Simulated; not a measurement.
# Fluorine: band edges against volume

Aim: follow the gap, extrema and masses of Fluorine with volume.

Program: an electronic-structure code. Level of theory: DFT PBEsol, scalar-relativistic, plane waves, PAW. Results are calculated unless marked as measured.

### Step 1. Set-up

Symmetry: C2/m, No. 12, monoclinic system. The conventional cell has a = 5.500 Å, b = 3.280 Å, c = 7.284 Å, α = 90.00°, β = 102.17°, γ = 90.00°. F has 1 F at 1.44 Å nearest. F has 1 F at 1.45 Å nearest.

### Step 2. The cell as tabulated

The cell keeps its given size, so that the results do not carry the functional's error in volume. The ions relax in it.

Input file input.yaml:

```yaml
crystal:
  lattice:
    - [2.75, -1.64, 0.0]
    - [2.75, 1.64, 0.0]
    - [-1.536012, 0.0, 7.120017]
  atoms:
    - { symbol: F, position: [0.0504, 0.0504, 0.0996] }
    - { symbol: F, position: [0.9496, 0.9496, 0.9004] }
    - { symbol: F, position: [0.505, 0.505, 0.6] }
    - { symbol: F, position: [0.495, 0.495, 0.4] }
kpoints:
  mp_grid: { grid: [10, 10, 4] }
hamiltonian:
  xc: pbesol
scf:
  occupations: { method: gaussian, width: 0.02 }
output:
  forces: true
  stress: true
  eigenvalues: true
  populations: true
relax:
  adjacent_minimum: "off"
  f_tol: 0.001
  max_steps: 60
```

Started as:

```console
dft run input.yaml --threads 4 --pin off --max-ram 8192MiB --backend cpu --events-out ev --progress --plain --runs-dir out
```

Numbers of over 12 decimals in the logs are rounded to 6 here.

The log of the run:

```text
Warning: output.stress: scf.convergence.dr2_threshold = 1e-9 eV (the default of a walk held to its f_tol) is looser than the 4e-10 eV advised for a printed stress (1e-10 eV for each atom of the cell: 4). What an SCF threshold leaves in a stress goes as its square root, and in the free energy as the threshold itself, and one threshold admits the most on a small cell: [figures from the program's tests cut] Every solve  [...]
Engine: dft, aarch64-unknown-linux-gnu
Pseudopotentials: kind: paw
Pseudopotential: F, paw, valence charge 7, recommended cutoff 420 eV (normal), F.paw
Functional definition: PBEsol
  exchange = pbesol_x
  correlation = pbesol_c
Crystal: 4 atoms, lattice volume = 64.223 Å³
Basis set: ecut = 420 eV, 1289 PW (Γ), exchange–correlation on 48×48×100 points (8 copies of the dense FFT grid, shifted against one another)
Bands: 18, of which v1, the nominal top of the filled ones, is band 14 counted from 1 (13 counted from 0)
Symmetry: 4 space group operations
Space group: C2/m (ITA 12), of the structure as read, at distance tolerance 4.0e-5 Å
k-points: 117 of 400
Non-local potential: F, projectors of the file, l = 0: 2, l = 1: 2, l = 2: 1
PAW form: soft (Blöchl's): semilocal exchange-correlation on the pseudo side does not see the compensation charge
PAW frozen core: F, regenerated for the run's functional, and the local potential with it (the file was generated under x = pbe(κ = 0.804, μ = 0.219515), c = pbe(β = 0.066725))
PAW one-centre angular grid: F, 110 points (default); XC on 64 Gauss nodes
Initial density: superposition of atomic densities (neutral atoms: chi_scale 0, normalization atom), corrected by the library's trained network
Initial wavefunctions: pseudopotential atomic-orbital guess
Functional: x = pbesol(κ = 0.804, μ = 0.123457), c = pbesol(β = 0.046)
SCF iter   1: F=—  HF=-3190.565665 eV  |F-HF|=—  |Δ(HF+E_count)|=         —  Δρ=9.44e-3  dr2=2.75e-2  ethr=1.77e-3  ⟨swp⟩=5.6  Hψ=9834  notcnv=0
preconditioner: auto → none  [insulator: Δε(μ)=2.254 eV  Ē_g=15.836 eV  σ=0.020 eV  W_gap=1.00  n_scr=16 (ndim 8)  ℏωp=24.5 eV  f_vac=0.315  D(μ)=0.00/eV (n_scr^D=0)  ε∞_Penn≈3.4]
SCF iter   2: F=—  HF=-3190.556579 eV  |F-HF|=—  |Δ(HF+E_count)|=   9.09e-3  Δρ=1.30e-3  dr2=3.37e-4  ethr=9.82e-5  ⟨swp⟩=2.1  Hψ=4753  notcnv=0
SCF iter   3: F=—  HF=-3190.556914 eV  |F-HF|=—  |Δ(HF+E_count)|=   3.35e-4  Δρ=6.00e-4  dr2=4.21e-5  ethr=1.20e-6  ⟨swp⟩=2.0  Hψ=3766  notcnv=0
SCF iter   4: F=—  HF=-3190.557121 eV  |F-HF|=—  |Δ(HF+E_count)|=   2.07e-4  Δρ=1.62e-4  dr2=3.38e-6  ethr=1.50e-7  ⟨swp⟩=2.0  Hψ=3639  notcnv=0
iter 5 did not close the SCF: its close was put off for the readings that it lacked (scf_convergence_deferred on its scf_iter line)
SCF iter   5: F=-3190.557143 eV  HF=-3190.557143 eV  |F-HF|=2.49e-7  |Δ(HF+E_count)|=   2.15e-5  Δρ=1.57e-5  dr2=4.73e-8  ethr=1.21e-8  ⟨swp⟩=2.1  Hψ=3658  notcnv=0
SCF iter   6: F=-3190.557143 eV  HF=-3190.557143 eV  |F-HF|=3.12e-9  |Δ(HF+E_count)|=   2.73e-7  Δρ=6.11e-6  dr2=1.48e-8  ethr=1.69e-10  ⟨swp⟩=2.0  Hψ=7157  notcnv=0
SCF 1 converged in 6 iterations: F = -3190.557143 eV  dr2 = 1.48e-8
  greatest PAW one-centre occupation: 0.939 electrons in one spin orbital (limit 2), on the F atom at site 3 (counted from 0), in its partial waves of l = 0
relax step   1: F+E_penalty+E_count = -3190.55714316 eV  Δ(F+E_penalty+E_count) = +0.000e0 eV  max|allowed force component| = 1.399e0 eV/Å  Δτ_max = 0.0000 Å  (6 SCF iters, dr2 threshold 1.00e-7 eV, accepted)
Initial density: handed on by an earlier stage of this run
Initial wavefunctions: those handed on with the density
iter 1 solved again at ethr=1.08e-4 eV; its pass at ethr=3.10e-3 eV (dr2=3.02e-2 eV) is discarded
SCF iter   1: F=—  HF=-3190.605827 eV  |F-HF|=—  |Δ(HF+E_count)|=         —  Δρ=1.96e-2  dr2=3.02e-2  ethr=1.08e-4  ⟨swp⟩=1.0  Hψ=8107  notcnv=0
preconditioner: auto → none  [insulator: Δε(μ)=2.565 eV  Ē_g=16.118 eV  σ=0.020 eV  W_gap=1.00  n_scr=16 (ndim 8)  ℏωp=24.5 eV  f_vac=0.313  D(μ)=0.00/eV (n_scr^D=0)  ε∞_Penn≈3.3]
SCF iter   2: F=—  HF=-3190.604397 eV  |F-HF|=—  |Δ(HF+E_count)|=   1.43e-3  Δρ=8.89e-3  dr2=5.54e-3  ethr=1.08e-4  ⟨swp⟩=3.0  Hψ=3873  notcnv=0
SCF iter   3: F=—  HF=-3190.605268 eV  |F-HF|=—  |Δ(HF+E_count)|=   8.72e-4  Δρ=1.65e-3  dr2=4.31e-4  ethr=1.98e-5  ⟨swp⟩=3.0  Hψ=4110  notcnv=0
SCF iter   4: F=—  HF=-3190.605191 eV  |F-HF|=—  |Δ(HF+E_count)|=   7.76e-5  Δρ=2.27e-4  dr2=4.64e-6  ethr=3.57e-7  ⟨swp⟩=3.5  Hψ=9371  notcnv=0
SCF iter   5: F=-3190.605193 eV  HF=-3190.605193 eV  |F-HF|=7.39e-8  |Δ(HF+E_count)|=   2.34e-6  Δρ=2.66e-5  dr2=1.50e-7  ethr=1.66e-8  ⟨swp⟩=4.0  Hψ=7605  notcnv=0
SCF 2 converged in 5 iterations: F = -3190.605193 eV  dr2 = 1.50e-7
relax step   2: F+E_penalty+E_count = -3190.60519292 eV  Δ(F+E_penalty+E_count) = -4.805e-2 eV  max|allowed force component| = 6.625e-1 eV/Å  Δτ_max = 0.0255 Å  (5 SCF iters, dr2 threshold 1.00e-4 eV, accepted)
iter 1 solved again at ethr=6.35e-4 eV; its pass at ethr=3.10e-3 eV (dr2=1.78e-1 eV) is discarded
SCF iter   1: F=—  HF=-3190.613174 eV  |F-HF|=—  |Δ(HF+E_count)|=         —  Δρ=4.84e-2  dr2=1.78e-1  ethr=6.35e-4  ⟨swp⟩=1.0  Hψ=9277  notcnv=0
preconditioner: auto → none  [insulator: Δε(μ)=2.802 eV  Ē_g=16.261 eV  σ=0.020 eV  W_gap=1.00  n_scr=16 (ndim 8)  ℏωp=24.5 eV  f_vac=0.318  D(μ)=0.00/eV (n_scr^D=0)  ε∞_Penn≈3.3]
SCF iter   2: F=—  HF=-3190.612483 eV  |F-HF|=—  |Δ(HF+E_count)|=   6.91e-4  Δρ=2.29e-2  dr2=3.82e-2  ethr=6.35e-4  ⟨swp⟩=2.0  Hψ=2364  notcnv=0
SCF iter   3: F=—  HF=-3190.616543 eV  |F-HF|=—  |Δ(HF+E_count)|=   4.06e-3  Δρ=1.39e-3  dr2=4.22e-4  ethr=1.37e-4  ⟨swp⟩=2.2  Hψ=2756  notcnv=0
SCF iter   4: F=—  HF=-3190.616521 eV  |F-HF|=—  |Δ(HF+E_count)|=   2.23e-5  Δρ=4.05e-4  dr2=2.56e-5  ethr=9.80e-8  ⟨swp⟩=3.8  Hψ=9722  notcnv=0
SCF iter   5: F=-3190.616520 eV  HF=-3190.616520 eV  |F-HF|=1.96e-8  |Δ(HF+E_count)|=   1.23e-6  Δρ=9.14e-5  dr2=1.05e-6  ethr=9.15e-8  ⟨swp⟩=5.0  Hψ=8028  notcnv=0
SCF 3 converged in 5 iterations: F = -3190.616520 eV  dr2 = 1.05e-6
relax step   3: F+E_penalty+E_count = -3190.61651956 eV  Δ(F+E_penalty+E_count) = -1.133e-2 eV  max|allowed force component| = 2.639e-1 eV/Å  Δτ_max = 0.0665 Å  (5 SCF iters, dr2 threshold 2.74e-5 eV, accepted)
[...]
relax step   4: F+E_penalty+E_count = -3190.61729981 eV  Δ(F+E_penalty+E_count) = -7.802e-4 eV  max|allowed force component| = 5.725e-2 eV/Å  Δτ_max = 0.0663 Å  (6 SCF iters, dr2 threshold 1.11e-5 eV, accepted)
[...]
relax step   5: F+E_penalty+E_count = -3190.61781951 eV  Δ(F+E_penalty+E_count) = -5.197e-4 eV  max|allowed force component| = 3.209e-3 eV/Å  Δτ_max = 0.0309 Å  (5 SCF iters, dr2 threshold 2.05e-7 eV, accepted)
[...]
relax step   6: F+E_penalty+E_count = -3190.61785323 eV  Δ(F+E_penalty+E_count) = -3.371e-5 eV  max|allowed force component| = 2.463e-2 eV/Å  Δτ_max = 0.0127 Å  (6 SCF iters, accepted)
[...]
relax step   7: F+E_penalty+E_count = -3190.61786510 eV  Δ(F+E_penalty+E_count) = -1.187e-5 eV  max|allowed force component| = 1.102e-3 eV/Å  Δτ_max = 0.0026 Å  (4 SCF iters, dr2 threshold 3.79e-8 eV, accepted)
[...]
relax step   8: F+E_penalty+E_count = -3190.61786510 eV  Δ(F+E_penalty+E_count) = -6.572e-9 eV  max|allowed force component| = 1.005e-3 eV/Å  Δτ_max = 0.0000 Å  (3 SCF iters, accepted)
SCF iter   1: F=—  HF=-3190.617804 eV  |F-HF|=—  |Δ(HF+E_count)|=         —  Δρ=2.75e-4  dr2=5.65e-6  ethr=2.06e-7  ⟨swp⟩=1.8  Hψ=4145  notcnv=0
SCF iter   2: F=—  HF=-3190.617865 eV  |F-HF|=—  |Δ(HF+E_count)|=   6.10e-5  Δρ=1.30e-4  dr2=1.22e-6  ethr=2.02e-8  ⟨swp⟩=1.0  Hψ=3042  notcnv=0
SCF iter   3: F=—  HF=-3190.617865 eV  |F-HF|=—  |Δ(HF+E_count)|=   1.04e-7  Δρ=4.94e-6  dr2=2.43e-9  ethr=4.37e-9  ⟨swp⟩=1.0  Hψ=2111  notcnv=0
SCF iter   4: F=-3190.617865 eV  HF=-3190.617865 eV  |F-HF|=4.82e-10  |Δ(HF+E_count)|=   2.72e-9  Δρ=1.45e-6  dr2=5.98e-10  ethr=3.57e-12  ⟨swp⟩=4.0  Hψ=7274  notcnv=0
SCF 9 converged in 4 iterations: F = -3190.617865 eV  dr2 = 5.98e-10
relax step   9: F+E_penalty+E_count = -3190.61786523 eV  Δ(F+E_penalty+E_count) = -1.303e-7 eV  max|allowed force component| = 3.971e-4 eV/Å  Δτ_max = 0.0005 Å  (4 SCF iters, accepted)
SCF converged after 4 iterations
Free energy (F): -3190.617865 eV
Harris-Foulkes:  -3190.617865 eV  (|F-HF|=4.82e-10)
Internal energy: -3190.617865 eV  (E = F + TS)
E sigma→0 (E₀):  -3190.617865 eV
Fermi energy:    -2.045536 eV
--- Per-component energies (eV) ---
  E_band       = -330.025665
  E_kinetic    = 807.050035
  E_local      = -2855.214237  (includes V_loc(G=0)·N_el)
  E_nonlocal   = 295.003104
  E_hartree    = 1037.778636
  E_xc         = -307.539531
  E_vxc        = -396.118899  (∫ρ·V_xc dr)
  E_paw        = -769.076737  (= ΣΔE_a)
  E_vpaw       = -256.309711  (= ΣTr[D̂ρ^β])
  E_aug_tail   = 0.008165  (compensation charges beyond the density's cutoff)
  E_ewald      = -1398.797070
  E_core_change = 0.169771  (= ΣΔE_core)
  E_smearing   = -0.000000  (= −TS)
  E_closure    = -0.000000  (closes the sum)
  Σ components = -3190.617865   (vs F -3190.617865, Δ=0.00e0)
--- Forces (eV/Å), atoms counted from 1 ---
  atom   1  F      0.00008674     0.00000000     0.00014223
  atom   2  F     -0.00008674     0.00000000    -0.00014223
  atom   3  F      0.00007632     0.00000000    -0.00039712
  atom   4  F     -0.00007632     0.00000000     0.00039712
  max |Σ_I F_I| component: 0.00e0 eV/Å
--- Stress (GPa, compression-positive) ---
        0.457385       0.000000      -0.097826
        0.000000       0.406450       0.000000
       -0.097819       0.000000       0.116075
  P = ⅓ Tr σ = 0.3266 GPa (3.266 kbar)
--- Band table (eV; the first three rows and the last of 117) ---
  k-point 0: bands = [... 10 lower, -3.6668, -3.6661, -3.5558, -3.4607, -0.6303, 0.4171, 5.5574, 7.6578]
  k-point 1: bands = [... 10 lower, -3.6590, -3.6359, -3.5676, -3.4885, -0.4820, 0.2544, 5.7781, 7.0983]
  k-point 2: bands = [... 10 lower, -3.6483, -3.5835, -3.5792, -3.5433, -0.1229, -0.1190, 6.3271, 6.3690]
  k-point 116: bands = [... 10 lower, -4.0135, -3.9734, -3.6517, -3.6387, 0.0024, 0.0305, 10.1874, 10.3484]
--- Relaxed structure (9 steps of the walk, 9 accepted, 0 SCFs on fresh bases) ---
  F+E_penalty+E_count = -3190.61786523 eV   max|allowed force component| = 3.971e-4 eV/Å
  atoms:
    - { symbol: F, position: [0.062856, 0.062856, 0.094213] }
    - { symbol: F, position: [0.937144, 0.937144, 0.905787] }
    - { symbol: F, position: [0.499712, 0.499712, 0.596109] }
    - { symbol: F, position: [0.500288, 0.500288, 0.403891] }
--- Löwdin populations: 4 sites ---
  site symbol       q [e]
     0      F      6.9829
     1      F      6.9829
     2      F      6.9835
     3      F      6.9835
  spilling = 0.002397 (of n_electrons = 28.000000)
```

Elapsed: 13 s, on 4 threads of Arm Neoverse V1, shared host; peak memory 0.41 GiB; 49 s of CPU time.

Step by step:

```csv
step,energy less that of the first step (eV),largest force component (eV/Å)
1,0.0000,1.3985
2,-0.0480,0.6625
3,-0.0594,0.2639
4,-0.0602,0.0573
5,-0.0607,0.0032
6,-0.0607,0.0246
7,-0.0607,0.0011
8,-0.0607,0.0010
9,-0.0607,0.0004
```

Forces are held to the 4 operations that the run works with; a distortion that breaks them can't arise in this run.

The atoms that moved most (Å):

```csv
atom,dx,dy,dz,length
F1,0.077,0.000,-0.038,0.086
F2,-0.077,0.000,0.038,0.086
F4,0.023,0.000,0.028,0.036
F3,-0.023,0.000,-0.028,0.036
```

This step gave:

| Property | Result |
| --- | --- |
| free energy | -3190.6179 eV |
| pressure | 0.3266 GPa |
| energy per atom | -797.6545 eV |
| volume per atom | 16.06 Å³ |
| VBM k | 0, 0, 0 |
| CBM k | 0, 0, 0 |
| gap on the ground-state mesh | 2.830 eV |
| direct gap on the ground-state mesh | 2.830 eV |

The relaxation ends 15 meV an atom lower, with a largest force component of 4.0e-4 eV/Å.

### Step 3. Another volume, V/V0 0.97

The geometry is relaxed under the constraints or the target pressure that the input names.

The next volume of the series.

The cell differs from the one that the last finished run ended in (a 3.202 → 3.170 Å, b 3.202 → 3.170 Å, c 7.284 → 7.210 Å).

Input file input.yaml:

```yaml
crystal:
  lattice:
    - [2.7222203229, -1.6234332108, 0.0]
    - [2.7222203229, 1.6234332108, 0.0]
    - [-1.5204956664, 0.0, 7.0480927189]
  atoms:
    - { symbol: F, position: [0.0628561078, 0.0628561078, 0.0942131964] }
    - { symbol: F, position: [0.9371438922, 0.9371438922, 0.9057868036] }
    - { symbol: F, position: [0.499712342, 0.499712342, 0.5961091839] }
    - { symbol: F, position: [0.500287658, 0.500287658, 0.4038908161] }
kpoints:
  mp_grid: { grid: [10, 10, 4] }
hamiltonian:
  xc: pbesol
scf:
  occupations: { method: gaussian, width: 0.02 }
output:
  forces: true
  stress: true
  eigenvalues: true
relax:
  adjacent_minimum: "off"
  f_tol: 0.001
  max_steps: 60
  cell: { stress_tol: 0.02, fix: [volume] }
```

The log of the run:

```text
[...]
Crystal: 4 atoms, lattice volume = 62.296 Å³
Basis set: ecut = 420 eV, 1229 PW (Γ), exchange–correlation on 48×48×100 points (8 copies of the dense FFT grid, shifted against one another)
Bands: 18, of which v1, the nominal top of the filled ones, is band 14 counted from 1 (13 counted from 0)
Symmetry: 4 space group operations
[...]
k-points: 117 of 400
[...]
cell:  # Å, volume = 62.2959 Å³
    - [2.825971, -1.619361, -0.167921]
    - [2.825971, 1.619361, -0.167921]
    - [-2.013209, 5.818805893724413e-18, 6.926032]
  atoms:
    - { symbol: F, position: [0.084898, 0.084898, 0.096655] }
    - { symbol: F, position: [0.915102, 0.915102, 0.903345] }
    - { symbol: F, position: [0.498725, 0.498725, 0.596759] }
    - { symbol: F, position: [0.501275, 0.501275, 0.403241] }
[key lines of the parts left out:]
SCF converged after 6 iterations
Free energy (F): -3190.619680 eV
Fermi energy:    -1.844875 eV
P = ⅓ Tr σ = 0.4478 GPa (4.478 kbar)
```

Elapsed: 79 s, on 4 threads; peak memory 0.42 GiB; 5.1 min of CPU time.

Step by step (22 of 52):

```csv
step,energy less that of the first step (eV),largest force component (eV/Å),pressure (GPa),volume (Å³)
1,0.0000,0.5348,1.78,62.30
3,-0.0088,0.0100,0.48,62.30
6,-0.0089,0.0046,0.49,62.30
8*,-0.0066,0.0021,0.44,62.30
11,-0.0036,0.0198,0.24,62.30
13,-0.0041,0.0034,0.29,62.30
16,-0.0084,0.0189,0.37,62.30
18,-0.0082,0.0004,0.36,62.30
20,-0.0105,0.0051,0.40,62.30
23,-0.0106,0.0002,0.39,62.30
25,-0.0121,0.0097,0.40,62.30
28*,-0.0134,0.0014,0.45,62.30
30,-0.0129,0.0006,0.42,62.30
33*,-0.0139,0.0008,0.45,62.30
35,-0.0136,0.0001,0.44,62.30
37,-0.0137,0.0024,0.44,62.30
40,-0.0141,0.0013,0.45,62.30
42*,-0.0143,0.0005,0.45,62.30
45,-0.0143,0.0004,0.45,62.30
47,-0.0144,0.0002,0.45,62.30
50*,-0.0145,0.0004,0.45,62.30
52*,-0.0145,0.0004,0.45,62.30
```

Relaxation steps marked * repeat the geometry before them on a plane-wave basis chosen anew for their cell, so energy and pressure can jump there. Other such steps can lie between the rows shown. Relaxation step 36 was tried and not accepted.

Forces are held to the 4 operations that the run works with; a distortion that breaks them can't arise in this run.

```csv
cell as run,before,after,change
a (Å),3.170,3.261,+2.9 %
b (Å),3.170,3.261,+2.9 %
c (Å),7.210,7.213,+0.0 %
α (°),100.43,106.94,+6.5 %
β (°),100.43,106.94,+6.5 %
γ (°),61.62,59.54,-3.4 %
volume (Å³/atom),15.57,15.57,+0.0 %
```

The atoms that moved most (Å, as changes of fractional coordinates times the final cell):

```csv
atom,dx,dy,dz,length
F2,-0.120,0.000,-0.010,0.120
F1,0.120,0.000,0.010,0.120
F4,0.007,0.000,-0.005,0.008
F3,-0.007,0.000,0.005,0.008
```

The relaxed structure:

```xyz
4
Lattice="2.8260 -1.6194 -0.1679 2.8260 1.6194 -0.1679 -2.0132 0.0000 6.9260" Properties=species:S:1:pos:R:3 pbc="T T T"
F     0.2853    0.0000    0.6409
F     3.3535    0.0000    5.9493
F     1.6174    0.0000    3.9657
F     2.0214    0.0000    2.6245
```

The relaxation ends with a largest force component of 4.4e-4 eV/Å.

### Step 4. Band mesh and path, V/V0 0.97

Transport needs the bands over the whole zone. They are solved at fixed density on 14×14×6 points, with empty bands.

Input file input.yaml:

```yaml
crystal:
  lattice:
    - [2.8259708211, -1.6193614416, -0.1679208691]
    - [2.8259708211, 1.6193614416, -0.1679208691]
    - [-2.0132089219, 0.0, 6.9260318878]
  atoms:
    - { symbol: F, position: [0.08489832, 0.08489832, 0.0966552509] }
    - { symbol: F, position: [0.91510168, 0.91510168, 0.9033447491] }
    - { symbol: F, position: [0.4987251951, 0.4987251951, 0.5967594912] }
    - { symbol: F, position: [0.5012748049, 0.5012748049, 0.4032405088] }
kpoints:
  mp_grid: { grid: [10, 10, 4] }
  band_path:
    path:
      - [[0.0, 0.0, 0.0], [-0.34218311, 0.34218311, 0.0]]
      - [[-0.65781689, -0.34218311, 0.0], [-0.5, -0.5, 0.0], [0.0, 0.0, 0.0], [-0.5, -0.5, 0.5], [-0.68210102, -0.31789898, 0.5]]
      - [[-0.31789898, 0.31789898, 0.5], [0.0, 0.0, 0.5], [0.0, 0.0, 0.0]]
      - [[-0.5, 0.0, 0.5], [0.0, 0.0, 0.0], [-0.5, 0.0, 0.0]]
    npoints: 8
hamiltonian:
  xc: pbesol
scf:
  occupations: { method: gaussian, width: 0.01 }
  n_extra_bands: 10
output:
  eigenvalues: true
  boltztrap: { nscf_kmesh: [14, 14, 6] }
checkpoint:
  read: start.run
  write: ck
  compress: false
  write_wavefunctions: false
  write_every: 100000
```

The log of the run:

```text
Warning: checkpoint.read: basis.xc_grid differs: saved 2, current 1 (points along each axis for each point of the dense box; where the key is left out runs that use forces, runs that use the stress, dielectric runs by a finite field, finite-displacement phonons, runs of phonons.displacement_patterns under a GGA or a meta-GGA, phonons by method: dfpt, dielectric runs by the response, runs on support functions, runs on [...]
[...]
Crystal: 4 atoms, lattice volume = 62.296 Å³
Basis set: ecut = 420 eV, 1247 PW (Γ)
Bands: 24, of which v1, the nominal top of the filled ones, is band 14 counted from 1 (13 counted from 0)
Symmetry: 4 space group operations
[...]
k-points: 117 of 400
[...]
SCF iter   2: F=-3190.619980 eV  HF=-3190.619980 eV  |F-HF|=1.82e-9  |Δ(HF+E_count)|=   2.05e-7  Δρ=1.94e-6  dr2=5.96e-10  ethr=7.74e-12  ⟨swp⟩=4.4  Hψ=9447  notcnv=0
SCF 1 converged in 2 iterations: F = -3190.619980 eV  dr2 = 5.96e-10
[...]
NSCF: frozen V_eff on 76 k-points
[...]
SCF converged after 2 iterations
Free energy (F): -3190.619980 eV
[...]
Internal energy: -3190.619980 eV  (E = F + TS)
E sigma→0 (E₀):  -3190.619980 eV
Fermi energy:    -1.844853 eV
[...]
--- Band table (eV; the first three rows and the last of 117) ---
  k-point 0: bands = [... 10 lower, -3.6654, -3.4635, -3.4409, -3.3512, -0.4308, 0.5866, 5.8240, 8.1555, ... 6 higher]
  k-point 1: bands = [... 10 lower, -3.6483, -3.4734, -3.4531, -3.3605, -0.2885, 0.4275, 6.0656, 7.5212, ... 6 higher]
  k-point 2: bands = [... 10 lower, -3.6182, -3.5181, -3.4404, -3.3731, 0.0253, 0.0971, 6.6750, 6.7061, ... 6 higher]
  k-point 116: bands = [... 10 lower, -3.8313, -3.7189, -3.4721, -3.4020, 0.1425, 0.2148, 10.2004, 10.4226, ... 6 higher]
```

The job ended after 5 s (4 threads; peak memory 0.44 GiB).

This step gave:

| Quantity | Value |
| --- | --- |
| free energy | -3190.6200 eV |
| energy per atom | -797.6550 eV |

Electronic bands along the path, in eV, zero at the Fermi level of the run; v1 is the highest filled band, c1 the lowest empty one:

```csv
point,v4,v3,v2,v1,c1,c2
Γ,-1.82,-1.62,-1.60,-1.51,1.41,2.43
halfway,-1.91,-1.80,-1.79,-1.60,1.66,2.34
C,-2.00,-1.88,-1.69,-1.68,1.92,2.12
jump to C2,-2.00,-1.88,-1.69,-1.68,1.92,2.12
halfway,-1.93,-1.86,-1.73,-1.50,1.96,2.04
Y2,-1.96,-1.78,-1.75,-1.41,1.96,2.02
halfway,-1.87,-1.73,-1.70,-1.46,1.72,2.22
Γ,-1.82,-1.62,-1.60,-1.51,1.41,2.43
halfway,-1.87,-1.74,-1.62,-1.53,1.63,2.32
M2,-1.99,-1.87,-1.63,-1.56,1.99,2.06
halfway,-1.96,-1.93,-1.65,-1.63,1.99,2.07
D,-2.06,-1.92,-1.78,-1.59,1.99,2.08
jump to D2,-2.06,-1.92,-1.78,-1.59,1.99,2.08
halfway,-1.97,-1.81,-1.74,-1.55,1.95,2.02
A,-1.77,-1.67,-1.60,-1.53,1.87,1.94
halfway,-1.80,-1.63,-1.61,-1.52,1.56,2.27
Γ,-1.82,-1.62,-1.60,-1.51,1.41,2.43
jump to L2,-2.15,-1.88,-1.76,-1.53,1.79,2.24
halfway,-1.88,-1.81,-1.70,-1.56,1.62,2.34
Γ,-1.82,-1.62,-1.60,-1.51,1.41,2.43
halfway,-1.84,-1.76,-1.74,-1.63,1.65,2.32
V2,-2.00,-1.94,-1.78,-1.68,2.00,2.08
```

The path shows an indirect gap of 2.83 eV (valence top at Y2, conduction bottom at Γ). The least direct gap is 2.92 eV.

(Part 1 of 4 ends here.)

[Launcher and loader lines and one remark on files are left out of these logs.]

[Logs are printed without paths, hosts, clocks, repeated set-up lines and the standing remarks that a program may print on its own settings, such as how far it seeks lower states.]

[Hosts, paths, dates, database ids (printed as entryN), source tags and the programs' standing remarks are cut or masked in the printed files.]
